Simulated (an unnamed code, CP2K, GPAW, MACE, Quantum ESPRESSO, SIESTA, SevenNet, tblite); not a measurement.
## Liquid K2CO3 at 1100 K (108 atoms) in GPAW

How do the settings of GPAW change the result for liquid K2CO3 at 1100 K (108 atoms)? A plane-wave run serves as the yardstick.

Main program and level: GPAW 26.7.0; the method is named at each step.

## 1. The structure

The cell holds 108 atoms: 18 C, 54 O and 36 K. Its edges and angles: a = 12.892 Å, b = 12.892 Å, c = 12.892 Å, α = 90.0°, β = 90.0°, γ = 90.0°. 36 K+, 18 CO3 2- placed at random, at 1.93 g/cm³; overlaps pushed apart, then 10 ps at 1500 K with harmonic planar carbonate ions with charges +1 on C and -1 on O; Joung-Cheatham ions (J. Phys. Chem. B 112, 9020 (2008)); charges of ions scaled by 0.8. Snapshot after 20 ps at 1100 K and fixed volume. The starting density is a measured one. Then every atom was moved at random, 0.03 Å r.m.s. a Cartesian component.

The yardstick, on the same geometry:

* method: Kohn-Sham DFT, PBE, SSSP efficiency 1.3.0 pseudopotentials, plane waves (Quantum ESPRESSO 7.5); sssp-pbe-1.3.0-efficiency, cutoffs 60/480 Ry, Γ point
* r.m.s. force component: 3.018 eV/Å
* longest force: 14.88 eV/Å
* pressure: 6.856 GPa
* gap (highest filled to lowest empty level): 0.9407 eV
* time: 29 min on 1 thread of Arm Neoverse V1, shared host
* CPU time: 29 min

## 2. PBE, LCAO dzp, h 0.18 Å

Method: Kohn-Sham DFT, PBE, PAW, atomic orbitals (dzp).

Contents of run.py:

```python
import numpy as np
from ase.io import read
from gpaw import GPAW, FermiDirac
from ase.parallel import parprint as print

atoms = read("structure.xyz")
atoms.calc = GPAW(
    mode="lcao",
    basis="dzp",
    h=0.18,
    xc="PBE",
    kpts={"size": (1, 1, 1), "gamma": True},
    occupations=FermiDirac(0.05),
    maxiter=200,
    symmetry={"point_group": False},
    txt="gpaw.txt",
)
energy = atoms.get_potential_energy(force_consistent=True)
forces = atoms.get_forces()
print(f"energy {energy:.6f} eV")
print("forces (eV/A)")
for i, (a, f) in enumerate(zip(atoms, forces)):
    print(f"{i:4d} {a.symbol:2s} {f[0]:10.5f} {f[1]:10.5f} {f[2]:10.5f}")
print(f"Fermi level {atoms.calc.get_fermi_level():.4f} eV")
for k in range(len(atoms.calc.get_ibz_k_points())):
    for s in range(atoms.calc.get_number_of_spins()):
        e = atoms.calc.get_eigenvalues(kpt=k, spin=s)
        n = np.searchsorted(e, atoms.calc.get_fermi_level())
        print(f"k {k} spin {s} levels about the Fermi level:", np.round(e[max(n - 6, 0):n], 4).tolist(), "|", np.round(e[n:n + 6], 4).tolist())
```

Contents of structure.xyz:

```xyz
108
Lattice="12.89176 0.00000 0.00000 0.00000 12.89176 0.00000 0.00000 0.00000 12.89176" Properties=species:S:1:pos:R:3 pbc="T T T"
C 3.22010 5.00948 8.64328
O 2.06926 4.85065 9.19647
O 4.05136 4.13619 8.57998
O 3.55013 6.29750 8.47801
C 11.73833 7.70347 12.67956
O 11.71745 8.78445 0.19699
O 10.85486 7.28410 11.93725
O 12.79662 6.97779 0.15921
C 10.86904 2.08473 2.47006
O 11.41630 3.17769 2.26573
O 9.85820 1.93660 1.94163
O 11.19263 1.13486 3.49006
C 10.16025 1.33249 8.00256
O 8.95139 1.69217 8.06625
O 10.63196 0.42388 8.73365
O 10.98107 2.06436 7.31478
C 12.78966 0.76861 11.48037
O 0.03391 2.03316 11.37324
O 11.76657 0.35311 11.73705
O 0.97900 0.22457 11.73808
C 3.85012 12.32865 8.26181
O 3.30171 11.27436 8.19542
O 5.24269 12.34090 8.01919
O 3.31550 0.38353 8.75570
C 3.23957 12.33187 3.38293
O 2.81105 0.00155 2.34179
O 2.50951 11.43035 3.76478
O 4.33137 12.72907 3.77277
C 8.20161 4.94657 11.20023
O 7.76032 6.10786 10.93840
O 9.39500 4.67249 11.66524
O 7.41985 3.90156 10.75302
C 2.88685 4.22966 12.88622
O 3.00546 3.03820 0.25423
O 2.32761 5.04300 0.97010
O 3.29023 4.83866 11.94409
C 7.22506 12.74686 12.59332
O 7.90458 11.83580 12.07803
O 6.61992 0.44631 11.73924
O 7.12167 0.08380 0.96546
C 2.89742 3.81764 5.17527
O 2.47599 2.81337 5.62777
O 4.11054 4.09919 5.43452
O 2.16105 4.67326 4.79883
C 6.80272 4.38732 3.76298
O 7.34315 5.41351 3.25788
O 7.07049 3.97788 4.91215
O 6.05358 3.70032 3.04980
C 8.91826 10.59844 3.79972
O 8.54775 9.61429 3.04955
O 8.08172 11.38097 4.01978
O 10.26532 10.62126 3.90092
C 7.68774 9.11099 8.13638
O 6.87066 9.84118 7.64365
O 8.58359 9.55421 8.98697
O 7.75001 7.79887 7.91399
[... 48 atom lines left out ...]
K 6.92171 7.56450 4.93870
K 3.53080 2.44956 2.61303
K 9.43819 4.93664 1.38741
K 2.86958 2.38420 10.28453
```

Run with:

```bash
$ OMP_NUM_THREADS=1 mpirun -np 2 gpaw python run.py > output.txt
```

The log of the run:

```text
energy -594.575587 eV
forces (eV/A)
   0 C    -1.65816    4.92515    2.02477
   1 O    -3.12462   -1.41338   -0.03713
   2 O     4.29156   -4.64667   -1.00857
   3 O     0.81871    1.12974   -0.97954
   4 C     3.38391   -8.53801   -1.75784
   5 O    -0.36238   14.20194    5.46824
   6 O    -3.97068   -2.74970   -3.43534
   7 O     0.84512   -1.86435    0.50099
   8 C     4.91814   -2.07133    7.73045
   9 O     5.67532    4.68161    0.22045
  10 O   -12.10416   -3.29858   -6.43593
  11 O     0.92211    1.31510   -1.47137
  12 C     1.17204    1.92451   -0.02538
  13 O    -3.63917    0.08005   -0.46612
  14 O     0.92407   -3.57882    1.66250
  15 O     1.91126    0.87089   -1.49018
  16 C     8.28010    7.30491    0.94688
  17 O     0.30123    5.65594   -2.55961
  18 O   -14.71645   -7.83136    2.26577
  19 O     6.65188   -5.59527    0.27100
  20 C     8.83134    0.55000   -1.03961
  21 O    -4.50222   -8.89799   -1.60269
  22 O    -1.01792    0.62937   -0.22818
  23 O    -3.51633    7.64177    3.07547
[...]
100 K     0.29641   -0.01163   -0.29856
 101 K    -1.04571    0.07549    0.37991
 102 K    -0.90133    0.83035   -0.45238
 103 K     0.32474    0.19467    0.14031
 104 K     1.41469    0.68949   -1.06814
 105 K     0.19876    0.29151    1.15267
 106 K    -0.47736   -0.29947    0.22693
 107 K    -0.50761    0.67571   -0.03707
Fermi level 3.5510 eV
k 0 spin 0 levels about the Fermi level: [2.2332, 2.2515, 2.4333, 2.4521, 2.5693, 3.2966] | [3.8054, 4.6001, 4.7182, 4.9146, 5.0255, 5.101]
```

gpaw.txt:

```text
Input parameters:
  mode=LCAO(),
  basis={'default': 'dzp'},
  h=0.18,
  kpts=MonkhorstPack(size=(1, 1, 1), gamma=True),
  maxiter=200,
  occupations=Occupations(name='fermi-dirac', width=0.05, fixmagmom=False),
  symmetry=Symmetry(point_group=False),
  xc=XC(name='PBE')
Unit cell  # Å
| periodic |         x |         y |         z |   lengths |    angles |
|----------|-----------|-----------|-----------|-----------|-----------|
|      yes | 12.891760 |  0.000000 |  0.000000 | 12.891760 | 90.000000 |
|      yes |  0.000000 | 12.891760 |  0.000000 | 12.891760 | 90.000000 |
|      yes |  0.000000 |  0.000000 | 12.891760 | 12.891760 | 90.000000 |
Number of symmetries: 1
Symmetry operations  # r_c * U_cc + t_c -> r_c
|   | kind |            matrix            |
|---|------|------------------------------|
| 0 |  E   |  1, 0, 0,  0, 1, 0,  0, 0, 1 |
BZ-sampling:
  Number of BZ points: 1
  Number of IBZ points: 1
  Monkhorst-Pack size: [1, 1, 1]
  Monkhorst-Pack shift: [0, 0, 0]
[... lines left out ...]
        l=1, rc=2.8906 Bohr: 3p-dz split-valence wave
        l=1, rc=10.2812 Bohr: 4p-dz split-valence wave
        l=1, rc=13.1094 Bohr: p-type Gaussian polarization
      Number of RI-basis functions 0
Reference energy: -718464.446203  # eV
eigensolver:
density mixing:
  MSR1-Mixer
occupation numbers:
  Fermi-Dirac:
    width: 0.0500  # eV
FastPoissonSolver using
    Stencil: 6*3+1=19 point O(h^6) finite-difference Laplacian
xc functional:
  name: PBE with 2 nearest neighbor stencil
interpolation: tri-quintic # 5. degree polynomial
convergence criteria:
- Maximum [total energy] change in last 3 cyles: 0.0005 eV / valence electron
- Maximum integral of absolute [dens]ity change: 0.0001 electrons / valence electron
- Maximum integral of absolute [eigenst]ate change: 4e-08 eV^2 / valence electron
maximum number of iterations: 200
SCF iterations
|iter     |      energy | eigst |  dens |
|---------|-------------|-------|-------|
|iter:   1| -649.958846 |      c|       |
|iter:   2| -636.713297 |      c| -1.01 |
|iter:   3| -594.731591 |      c| -1.06 |
|iter:   4| -594.539189 |      c| -1.56 |
|iter:   5| -594.595387c|      c| -1.87 |
|iter:   6| -594.573908c|      c| -2.66 |
|iter:   7| -594.571511c|      c| -3.00 |
|iter:   8| -594.572013c|      c| -3.50 |
|iter:   9| -594.571799c|      c| -3.88 |
|iter:  10| -594.571853c|      c| -4.27c|
Converged in 10 steps
Energy contributions relative to reference atoms: (reference = -718464.446203)
Energy contributions:
  Kinetic:         899.698747
  Coulomb:        -768.881035
  Zero:             12.434141
  External:          0.000000
  Xc:             -737.819971
  Entropy:          -0.007469
  Spinorbit:         0.000000
  ----------------------------
  Free energy:    -594.575587
  Extrapolated:   -594.571853
dipole moment: (75.944277, -34.427259, 130.251803)  # |e|*Ang
Fermi level: 3.551
Eigenvalues  # (at kpt = [0.000, 0.000, 0.000])
| band index |      eig [eV] | occ [0-2] |
|------------|---------------|-----------|
|          0 |       -29.497 |     2.000 |
|        ... |               |           |
|        352 |         2.182 |     2.000 |
|        353 |         2.210 |     2.000 |
[...]
|        367 |         5.530 |     0.000 |
|        ... |               |           |
|        435 |         9.553 |     0.000 |
Gap: 0.509 eV
Transition (v -> c):
  (s=0, k=0, n=359, [0.00, 0.00, 0.00]) -> (s=0, k=0, n=360, [0.00, 0.00, 0.00])
No difference between direct/indirect transitions
```

Hardware: 2 MPI ranks of Arm Neoverse V1, shared host.

Banners, paths, timers and routine set-up lines are dropped from the logs unmarked, and long logs keep their key lines alone; longer cuts are marked.

Compared with the plane-wave run:

| Item | Value |
| --- | --- |
| r.m.s. force component | 3.484 eV/Å |
| r.m.s. difference of force components | 534.7 meV/Å |
| longest difference of force vectors | 2071 meV/Å |
| force difference over r.m.s. force | 17.72 % |
| slope of forces against the reference's | 1.15 |
| correlation of force components | 0.9967 |
| gap (highest filled to lowest empty level) | 0.5088 eV |
| gap difference | -0.4319 eV |

Length of the force difference by element (eV/Å):

| element | atoms | mean | most |
| --- | --- | --- | --- |
| C | 18 | 0.68 | 1.3 |
| K | 36 | 0.19 | 0.37 |
| O | 54 | 1.2 | 2.1 |

Levels nearest the highest filled one (eV from it): -1.06, -1.05, -0.86, -0.84, -0.73, 0.00, 0.51, 1.30, 1.42, 1.62, 1.73, 1.80.

Local excerpt of 9 atoms (numbers count through the whole input) about O19, which bears the longest force; x, y, z are measured from there.

| atom | x | y | z | distance (Å) | bonds | Fx | Fy | Fz (eV/Å) |
| --- | --- | --- | --- | --- | --- | --- | --- | --- |
| O19 | 0.00 | 0.00 | 0.00 | 0.00 | 5 | -14.72 | -7.83 | 2.27 |
| C17 | 1.02 | 0.42 | -0.26 | 1.13 | 3 | 8.28 | 7.30 | 0.95 |
| O18 | 1.16 | 1.68 | -0.36 | 2.07 | 5 | 0.30 | 5.66 | -2.56 |
| O20 | 2.10 | -0.13 | 0.00 | 2.11 | 6 | 6.65 | -5.60 | 0.27 |
| K102 | -1.20 | 2.17 | -1.33 | 2.82 | 6 | -1.05 | 0.08 | 0.38 |
| K97 | -0.93 | -2.90 | -0.82 | 3.15 | 6 | -0.70 | 0.30 | -0.20 |
| K100 | 1.55 | -0.54 | -2.70 | 3.16 | 7 | 0.25 | 0.15 | -0.70 |
| O15 | -1.13 | 0.07 | -3.00 | 3.21 | 5 | 0.92 | -3.58 | 1.66 |
| K74 | 1.39 | 0.22 | 2.94 | 3.26 | 5 | 0.40 | -0.03 | -0.27 |

Atoms are counted from 1 here, from 0 in the log.

Forces lie 18 % from the reference's.

## 3. PBE, LCAO dzp, h 0.18 Å, other mixer settings

Method: Kohn-Sham DFT, PBE, PAW, atomic orbitals (dzp).

run.py, as its differences from that of step 2:

```diff
@@ -2,3 +2,3 @@
 from ase.io import read
-from gpaw import GPAW, FermiDirac
+from gpaw import GPAW, FermiDirac, Mixer
 from ase.parallel import parprint as print
@@ -13,2 +13,3 @@
     occupations=FermiDirac(0.05),
+    mixer=Mixer(0.1, 5, 50),
     maxiter=200,
```

structure.xyz is that of step 2.

The log of the run:

```text
energy -594.575588 eV
forces (eV/A)
   0 C    -1.65644    4.92641    2.02386
   1 O    -3.13437   -1.41494   -0.03963
   2 O     4.29665   -4.64881   -1.00900
   3 O     0.82164    1.12986   -0.97810
   4 C     3.38140   -8.54211   -1.75262
   5 O    -0.36304   14.21155    5.47477
   6 O    -3.97301   -2.74931   -3.43692
   7 O     0.84064   -1.86346    0.50266
   8 C     4.91724   -2.07110    7.73350
   9 O     5.67511    4.68685    0.21893
  10 O   -12.10957   -3.29484   -6.43735
  11 O     0.92035    1.31961   -1.47531
  12 C     1.17403    1.92520   -0.02565
  13 O    -3.64397    0.08179   -0.47012
  14 O     0.92530   -3.57931    1.66166
  15 O     1.91339    0.87089   -1.48570
  16 C     8.28123    7.30596    0.95320
  17 O     0.29891    5.66003   -2.56042
  18 O   -14.72129   -7.83424    2.27336
  19 O     6.65316   -5.60013    0.27305
  20 C     8.83209    0.54913   -1.03575
  21 O    -4.50638   -8.90241   -1.60083
  22 O    -1.02192    0.63131   -0.22927
  23 O    -3.52131    7.64391    3.07837
[...]
100 K     0.29699   -0.01182   -0.30052
 101 K    -1.04564    0.07320    0.38220
 102 K    -0.90215    0.83272   -0.44997
 103 K     0.32302    0.19367    0.13905
 104 K     1.41338    0.68927   -1.06904
 105 K     0.19896    0.29094    1.15264
 106 K    -0.47797   -0.30381    0.22502
 107 K    -0.50944    0.67745   -0.03853
Fermi level 3.5504 eV
k 0 spin 0 levels about the Fermi level: [2.2339, 2.2522, 2.4338, 2.4526, 2.5704, 3.2961] | [3.8047, 4.5996, 4.7175, 4.9143, 5.025, 5.1005]
```

gpaw.txt:

```text
Input parameters:
  mode=LCAO(),
  basis={'default': 'dzp'},
  h=0.18,
  kpts=MonkhorstPack(size=(1, 1, 1), gamma=True),
  maxiter=200,
  mixer=Pulay(name='pulay', nmaxold=5, beta=0.1, weight=50, sigma=0.015, g_ss=None),
  occupations=Occupations(name='fermi-dirac', width=0.05, fixmagmom=False),
  symmetry=Symmetry(point_group=False),
  xc=XC(name='PBE')
Unit cell  # Å
[... lines left out ...]
  Fermi-Dirac:
[... lines left out ...]
convergence criteria:
- Maximum [total energy] change in last 3 cyles: 0.0005 eV / valence electron
[... lines left out ...]
Converged in 13 steps
[... lines left out ...]
  Coulomb:        -769.820547
  Zero:             12.537289
  External:          0.000000
  Xc:             -737.889279
  Entropy:          -0.007486
  Spinorbit:         0.000000
  ----------------------------
  Free energy:    -594.575588
  Extrapolated:   -594.571845
dipole moment: (75.943086, -34.427774, 130.251432)  # |e|*Ang
Fermi level: 3.550
Eigenvalues  # (at kpt = [0.000, 0.000, 0.000])
| band index |      eig [eV] | occ [0-2] |
|------------|---------------|-----------|
|          0 |       -29.497 |     2.000 |
|        ... |               |           |
|        352 |         2.183 |     2.000 |
|        353 |         2.210 |     2.000 |
[...]
|        367 |         5.529 |     0.000 |
|        ... |               |           |
|        435 |         9.553 |     0.000 |
Gap: 0.509 eV
Transition (v -> c):
  (s=0, k=0, n=359, [0.00, 0.00, 0.00]) -> (s=0, k=0, n=360, [0.00, 0.00, 0.00])
No difference between direct/indirect transitions
```

Against the reference:

* r.m.s. force component: 3.485 eV/Å
* r.m.s. difference of force components: 536.2 meV/Å
* longest difference of force vectors: 2078 meV/Å
* force difference over r.m.s. force: 17.77 %
* slope of forces against the reference's: 1.151
* correlation of force components: 0.9967
* gap (highest filled to lowest empty level): 0.5086 eV
* gap difference: -0.4321 eV
* energy less the same-level run's: 0 meV/atom
* r.m.s. force difference from the same-level run: 2.859 meV/Å

Against the first run (18 %), the force difference from the reference is 18 %: another solver or mixer reaches the same state.

## 4. PBE, LCAO sz(dzp), h 0.18 Å

Method: Kohn-Sham DFT, PBE, PAW, atomic orbitals (sz(dzp)).

run.py, as its differences from that of step 3:

```diff
@@ -2,4 +2,3 @@
 from ase.io import read
-from gpaw import GPAW, FermiDirac, Mixer
-from ase.parallel import parprint as print
+from gpaw import GPAW, FermiDirac
 
@@ -8,3 +7,3 @@
     mode="lcao",
-    basis="dzp",
+    basis="sz(dzp)",
     h=0.18,
@@ -13,3 +12,2 @@
     occupations=FermiDirac(0.05),
-    mixer=Mixer(0.1, 5, 50),
     maxiter=200,
```

structure.xyz is that of step 3.

Run with:

```bash
$ OMP_NUM_THREADS=1 python run.py > output.txt
```

The log of the run:

```text
energy -457.986511 eV
forces (eV/A)
   0 C    -2.94194    6.59439    0.58581
   1 O    -8.39565   -2.23883    2.51358
   2 O     9.59896  -10.22288   -1.41053
   3 O     2.07577    5.72832   -1.62449
   4 C     4.74813  -11.73447   -1.95481
   5 O    -0.46636   22.65354    8.56576
   6 O    -9.20972   -5.11241   -8.02825
   7 O     4.90015   -4.66565    1.84780
   8 C     9.37394   -4.41280   10.18806
   9 O     8.76089   10.86595   -0.84907
  10 O   -20.59820   -4.65115  -10.65571
  11 O     1.73138   -1.28929    1.26947
  12 C     1.54677    1.51447   -1.25412
  13 O   -10.09982    1.99228   -0.15530
  14 O     3.44324   -8.25703    5.56537
  15 O     5.53885    4.12057   -4.50776
  16 C    10.21150    7.93334   -2.35967
  17 O     0.90533   11.67157   -3.05945
  18 O   -23.19243  -11.34200    4.58211
  19 O    12.51403   -8.67445    1.68208
  20 C    12.12764    1.54622   -3.27989
  21 O    -8.29345  -16.41363   -2.01070
  22 O     2.88097    0.68160   -0.88936
  23 O    -7.16597   14.06187    6.53846
[...]
100 K     0.25450   -0.05976   -0.39217
 101 K    -0.95252   -0.03871    0.54601
 102 K    -0.93384    0.94760   -0.23594
 103 K     0.23561    0.02828    0.23315
 104 K     1.44129    0.64633   -0.99802
 105 K     0.22716    0.18096    0.99736
 106 K    -0.43042   -0.48226    0.20085
 107 K    -0.55521    0.89926   -0.11801
Fermi level 3.7864 eV
k 0 spin 0 levels about the Fermi level: [2.407, 2.4715, 2.8016, 2.8361, 3.0455, 3.473] | [4.0999, 4.6912, 4.9573, 5.0524, 5.2193, 5.3562]
```

gpaw.txt:

```text
Input parameters:
  mode=LCAO(),
  basis={'default': 'sz(dzp)'},
  h=0.18,
  kpts=MonkhorstPack(size=(1, 1, 1), gamma=True),
  maxiter=200,
  occupations=Occupations(name='fermi-dirac', width=0.05, fixmagmom=False),
  symmetry=Symmetry(point_group=False),
  xc=XC(name='PBE')
Unit cell  # Å
| periodic |         x |         y |         z |   lengths |    angles |
[... lines left out ...]
  Fermi-Dirac:
[... lines left out ...]
convergence criteria:
- Maximum [total energy] change in last 3 cyles: 0.0005 eV / valence electron
[... lines left out ...]
Converged in 10 steps
[... lines left out ...]
  Free energy:    -457.986511
  Extrapolated:   -457.985136
dipole moment: (76.536371, -31.912961, 133.450520)  # |e|*Ang
Fermi level: 3.786
Eigenvalues  # (at kpt = [0.000, 0.000, 0.000])
| band index |      eig [eV] | occ [0-2] |
|------------|---------------|-----------|
|          0 |       -29.837 |     2.000 |
|        ... |               |           |
|        352 |         2.359 |     2.000 |
|        353 |         2.378 |     2.000 |
[...]
|        367 |         5.719 |     0.000 |
|        ... |               |           |
|        435 |        10.351 |     0.000 |
Gap: 0.627 eV
Transition (v -> c):
  (s=0, k=0, n=359, [0.00, 0.00, 0.00]) -> (s=0, k=0, n=360, [0.00, 0.00, 0.00])
No difference between direct/indirect transitions
```

Compared with the plane-wave run:

* r.m.s. force component: 6.053 eV/Å
* r.m.s. difference of force components: 3392 meV/Å
* longest difference of force vectors: 11530 meV/Å
* force difference over r.m.s. force: 112.4 %
* slope of forces against the reference's: 1.88
* correlation of force components: 0.9373
* gap (highest filled to lowest empty level): 0.6269 eV
* gap difference: -0.3138 eV

This is a coarse setting, run to see what it loses.

Against the first run (18 %), the force difference from the reference is 112 %, with 576 basis functions against 1620: the smaller basis costs accuracy.

[end of part 1 of 2]

[Also dropped from logs without a mark: logging warnings of Python, and SIESTA's first energy breakdown and zero terms.]

[Logs are printed without paths, hosts, clocks, repeated set-up lines and the standing remarks that a program may print on its own settings, such as how far it seeks lower states.]

[Hosts, paths, dates, database ids (printed as entryN), source tags and the programs' standing remarks are cut or masked in the printed files.]
